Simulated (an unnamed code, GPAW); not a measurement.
# Ga2TeS (model structure) sheet: optical absorption

Aim: how much light one layer of Ga2TeS (model structure) absorbs, and at which energies. The structure is a model built here, which may or may not match a known phase. The cell is first relaxed with the unnamed code.

Program: GPAW 26.7.0. Level of theory: DFT, RPBE, plane-wave PAW (GPAW data sets), scalar-relativistic, RPA, optical limit. Results are calculated unless marked as measured.

This is a report of a sequence of runs, with most program output left out.

## (1) Starting point

The cell holds 4 atoms: 1 Te, 2 Ga and 1 S. Cell: a = 3.856 Å, b = 3.856 Å, c = 33.552 Å, α = 90.0°, β = 90.0°, γ = 120.0°. All Se replaced by Te in a single layer of Ga2SeS. Vacuum lies along c. The height across the vacuum is the one that the program set for its solve, not the one typed.

## (2) Relaxation

Spectra hang on bond lengths, so the cell is first brought to its minimum.

This step: DFT, RPBE, plane-wave PAW, default files, scalar-relativistic, relaxation (unnamed code).

input.yaml

```yaml
crystal:
  lattice:
    - [3.8559378695, -2.9e-09, 0.0]
    - [-1.9279689323, 3.3393401519, 0.0]
    - [0.0, 0.0, 20.71316188]
  atoms:
    - { symbol: Te, position: [0.0, 0.0, 0.38229798] }
    - { symbol: Ga, position: [0.6666666667, 0.3333333333, 0.56615765] }
    - { symbol: Ga, position: [0.6666666667, 0.3333333333, 0.4426425] }
    - { symbol: S, position: [0.0, 0.0, 0.61770202] }
  periodic: [true, true, false]
kpoints:
  mp_grid: { grid: [7, 7, 1] }
scf:
  occupations: { method: fermi_dirac, width: 0.05 }
hamiltonian:
  xc: rpbe
output:
  forces: true
  stress: true
relax:
  f_tol: 0.02
  max_steps: 50
  cell: {}
```

Run with:

```sh
$ dft run input.yaml --threads 1 --pin off --max-ram 4096MiB --backend cpu --events-out ev --progress --plain --runs-dir out
```

It took 48 s on 1 thread of Arm Neoverse V2, shared host; peak memory 0.55 GiB.

With the open boundary the program solves in a cell lengthened to 33.6 Å along the normal; volumes below are of that cell.

The steps of the relaxation:

```tsv
step	energy less that of the first step (eV)	largest force component (eV/Å)	volume (Å³)
1	0.0000	1.6682	432.02
2	-0.1129	0.9329	447.33
3	-0.1720	0.1193	452.22
4	-0.1735	0.0204	452.64
5	-0.1736	0.0041	453.44
6*	-0.1746	0.0041	453.44
```

Relaxation steps marked * repeat the geometry before them on a plane-wave basis chosen anew for their cell, so energy and pressure can jump there.

The run keeps the 6 symmetry operations that it works with, so distortions that break them were not tested.

```tsv
cell as run	before	after	change
a (Å)	3.856	3.950	+2.4 %
b (Å)	3.856	3.950	+2.4 %
```

The atoms that moved most (Å, along periodic axes as changes of fractional coordinates times the final cell, across vacuum about the mean position):

```tsv
atom	dx	dy	dz	length
Ga3	0.000	0.000	0.089	0.089
S4	0.000	0.000	-0.087	0.087
Te1	0.000	0.000	-0.032	0.032
Ga2	0.000	0.000	0.030	0.030
```

Final coordinates:

```cif
data_structure
_symmetry_space_group_name_H-M 'P 1'
_symmetry_Int_Tables_number 1
_cell_length_a 3.9503
_cell_length_b 3.9503
_cell_length_c 33.5519
_cell_angle_alpha 90.000
_cell_angle_beta 90.000
_cell_angle_gamma 120.000
_cell_volume 453.44
loop_
_atom_site_label
_atom_site_type_symbol
_atom_site_fract_x
_atom_site_fract_y
_atom_site_fract_z
_atom_site_occupancy
Te1 Te 0.00000 0.00000 0.23506 1
Ga2 Ga 0.66667 0.33333 0.35040 1
Ga3 Ga 0.66667 0.33333 0.27592 1
S4 S 0.00000 0.00000 0.37874 1
```

The relaxation ends with a largest force component of 0.0041 eV/Å.

## (3) Ground state

The self-consistent density comes first; it also tells whether there is a gap, which decides the occupations and the need for a Drude term.

This step: DFT, RPBE, plane-wave PAW (GPAW data sets), scalar-relativistic, ground state (GPAW 26.7.0).

The cell differs from the one that the last finished run ended in (c 33.552 → 20.713 Å).

gs.py

```python
from ase import Atoms
from ase.dft.bandgap import bandgap
from gpaw import GPAW, PW, FermiDirac

atoms = Atoms(['Te', 'Ga', 'Ga', 'S'],
              cell=[[3.950341068028, -0.000000002893, 0.000000000000],
                    [-1.975170531508, 3.421095719972, 0.000000000000],
                    [0.000000000000, 0.000000000000, 20.713161880000]],
              scaled_positions=[[1.000000000000, 0.000000000000, 0.383633074200],
                                [0.666666666667, 0.333333333333, 0.570450923400],
                                [0.666666666667, 0.333333333333, 0.449819985700],
                                [1.000000000000, 0.000000000000, 0.616366925800]],
              pbc=[True, True, False])
atoms.calc = GPAW(mode=PW(400), xc='RPBE', kpts={'size': (7, 7, 1), 'gamma': True},
                  occupations=FermiDirac(0.05), maxiter=150, txt='gs.txt')
print('energy (eV)', atoms.get_potential_energy())
print('Fermi level (eV)', atoms.calc.get_fermi_level())
print('valence electrons', atoms.calc.get_number_of_electrons())
print('gap (eV)', bandgap(atoms.calc, output=None)[0])
print('direct gap (eV)', bandgap(atoms.calc, direct=True, output=None)[0])
atoms.calc.write('gs.gpw')
```

Run with:

```sh
$ OMP_NUM_THREADS=1 python gs.py
```

This step gave:

```
energy                 : -13.70 eV
Fermi energy           : -1.210 eV
gap on the k-mesh      : 1.003 eV
direct gap on the mesh : 1.003 eV
electrons              : 18
```

There is a gap, 1.00 eV on this mesh (points off the mesh can give less), so no carriers' term is needed.

## (4) Bands for the response

The response needs many more empty bands than the density does.

This step: DFT, RPBE, plane-wave PAW (GPAW data sets), scalar-relativistic, bands at fixed density (GPAW 26.7.0).

nscf.py

```python
from ase.dft.bandgap import bandgap
from gpaw import GPAW, FermiDirac

calc = GPAW('gs.gpw').fixed_density(kpts={'size': (24, 24, 1), 'gamma': True}, nbands=62, convergence={'bands': 56},
                                    occupations=FermiDirac(0.001), txt='nscf.txt')
print('gap (eV)', bandgap(calc, output=None)[0])
print('direct gap (eV)', bandgap(calc, direct=True, output=None)[0])
print('top band over the Fermi level (eV)', min(calc.get_eigenvalues(kpt=k)[55] for k in range(len(calc.get_ibz_k_points()))) - calc.get_fermi_level())
calc.write('full.gpw', mode='all')
```

Run with:

```sh
$ OMP_NUM_THREADS=1 python nscf.py
```

## (5) Dielectric function, RPA

Transitions between filled and empty bands, summed over the zone, give the optical response, so mesh, band count and broadening shape it.

The induced potential is part of this response.

This step: DFT, RPBE, plane-wave PAW (GPAW data sets), scalar-relativistic, RPA, optical limit (GPAW 26.7.0).

df.py

```python
from gpaw.response.df import DielectricFunction

df = DielectricFunction('full.gpw', frequencies={'type': 'nonlinear', 'domega0': 0.03, 'omega2': 8},
                        ecut=50,
                        eta=0.05,
                        nbands=56,
                        truncation='2D',
                        txt='df.txt')
for direction in ['x', 'z']:
    df.get_polarizability(xc='RPA', direction=direction, filename=f'df_{direction}.csv')
```

Run with:

```sh
$ OMP_NUM_THREADS=1 python df.py
```

Read-outs, printed or worked out from the files:

| Item | Value |
| --- | --- |
| static polarisability along x | 4.600 Å |

Some rows of df_x.csv (energy; Re and Im without local fields; Re and Im with them):

```text
0.000000, 5.339020, 0.000000, 4.600108, -0.000000
0.460735, 5.440178, 0.023705, 4.689470, 0.021082
0.943989, 5.996540, 0.269941, 5.202575, 0.260023
1.451455, 5.847957, 0.487436, 4.975001, 0.478307
1.984998, 6.530775, 0.525848, 5.484392, 0.498825
2.546682, 9.038365, 1.246987, 7.516299, 1.041052
3.138794, 10.383135, 5.512595, 8.360445, 4.453308
3.763875, 1.522218, 9.357086, 1.369152, 7.986503
4.424758, -0.805326, 10.406218, 0.389683, 9.026878
5.124608, -1.753952, 6.567794, -1.212564, 5.487116
5.866977, -3.796385, 5.768834, -2.291982, 5.627484
6.655862, -2.493398, 3.601674, -2.015275, 3.180515
7.495775, -2.522494, 2.089203, -2.150823, 2.150571
8.391833, -2.162734, 1.308404, -1.910286, 1.367631
9.349861, -1.868181, 1.277647, -1.459819, 1.239397
10.376517, -1.470249, 0.705075, -1.257845, 0.672752
11.479449, -1.283353, 0.442639, -1.136966, 0.600343
12.667487, -1.000155, 0.382433, -0.881264, 0.389063
13.950874, -0.873221, 0.312243, -0.724461, 0.357550
15.341572, -0.727797, 0.239502, -0.544959, 0.262021
16.853625, -0.606622, 0.152657, -0.501415, 0.195898
```

The absorbance of the free sheet, E ∥ x has structure finer than the step of the table below, so its rows give means over 0.5 eV, whole bins alone (the curve runs from 0 to 17.2 eV). Peaks (eV: height): 3.55: 22.9, 4.47: 20.2, 5.82: 17.8.

Sum at mesh points, not converged in k; values under the direct gap are tails of Lorentzian lines. The absorbance of the free sheet, E ∥ x by photon energy; means over each step:

photon energy (eV), absorbance of the free sheet, E ∥ x (%) and a bar:
```
      0.5        0.0 
      1.0        0.2 
      1.5        0.4 #
      2.0        0.7 #
      2.5        1.5 ##
      3.0        6.8 ###########
      3.5       17.6 #############################
      4.0       16.2 ###########################
      4.5       18.3 ##############################
      5.0       15.4 #########################
      5.5       14.3 #######################
      6.0       15.1 #########################
      6.5       11.9 ###################
      7.0       11.0 ##################
      7.5        9.6 ################
      8.0        8.7 ##############
      8.5        6.7 ###########
      9.0        7.2 ############
      9.5        6.5 ###########
     10.0        5.4 #########
     10.5        4.7 ########
     11.0        4.6 ########
     11.5        4.2 #######
     12.0        3.4 ######
     12.5        3.0 #####
     13.0        2.8 #####
     13.5        2.9 #####
     14.0        2.9 #####
     14.5        2.4 ####
     15.0        2.3 ####
     15.5        2.5 ####
     16.0        2.8 #####
     16.5        2.5 ####
```

The Im polarisability per area has structure finer than the step of the table below, so its rows give means over 0.5 eV, whole bins alone (the curve runs from 0 to 17.2 eV). Peaks (eV: height): E ∥ x 3.55: 13.5, 4.16: 9.12, 5.82: 5.91; E ∥ z 16.03: 1.55.

Sum at mesh points, not converged in k; values under the direct gap are tails of Lorentzian lines. The Im polarisability per area by photon energy; means over each step:

```tsv
photon energy (eV)	E ∥ x (Å)	E ∥ z (Å)
0.5	0.0261	2.8e-4
1.0	0.357	7.7e-4
1.5	0.434	0.00648
2.0	0.557	0.0151
2.5	0.957	0.0185
3.0	3.87	0.0255
3.5	9.79	0.0338
4.0	7.67	0.0480
4.5	7.97	0.0672
5.0	5.76	0.0798
5.5	4.81	0.0759
6.0	4.72	0.0886
6.5	3.28	0.0577
7.0	2.80	0.0859
7.5	2.24	0.109
8.0	1.89	0.159
8.5	1.34	0.217
9.0	1.35	0.249
9.5	1.16	0.266
10.0	0.898	0.236
10.5	0.740	0.232
11.0	0.690	0.277
11.5	0.594	0.369
12.0	0.465	0.478
12.5	0.390	0.462
13.0	0.351	0.634
13.5	0.353	0.847
14.0	0.331	1.00
14.5	0.269	1.12
15.0	0.244	1.17
15.5	0.264	1.39
16.0	0.286	1.49
16.5	0.247	1.32
```

## (6) Results

| Quantity | Value |
| --- | --- |
| static polarisability along x | 4.60 Å |

What this shows: At this level (RPBE, RPA) the Ga2TeS sheet has a static in-plane polarisability of 4.60 Å and absorbs 0.9 % of green light at normal incidence. On the mesh the gap is 1.00 eV and the least direct gap 1.00 eV. Excitons and phonon-assisted transitions are missing; RPBE gaps are as a rule too small, which pulls the onset down and the polarisability up. Spin-orbit coupling is left out although heavy atoms are present. The curves end at 17 eV, about where the summed bands run out. GPAW gives the polarisability directly, with the Coulomb interaction cut off across the sheet. The sum runs over mesh points 0.08 Å⁻¹ apart with no interpolation, so peaks are partly noise of the mesh; over so small a direct gap single mesh points weigh heavily, so ε∞, n and their changes from run to run can be far off.

[Machine, clock and banner lines and Python warnings are left out of the logs.]

[Logs are printed without paths, hosts, clocks, repeated set-up lines and the standing remarks that a program may print on its own settings, such as how far it seeks lower states.]

[Hosts, paths, dates, database ids (printed as entryN), source tags and the programs' standing remarks are cut or masked in the printed files.]
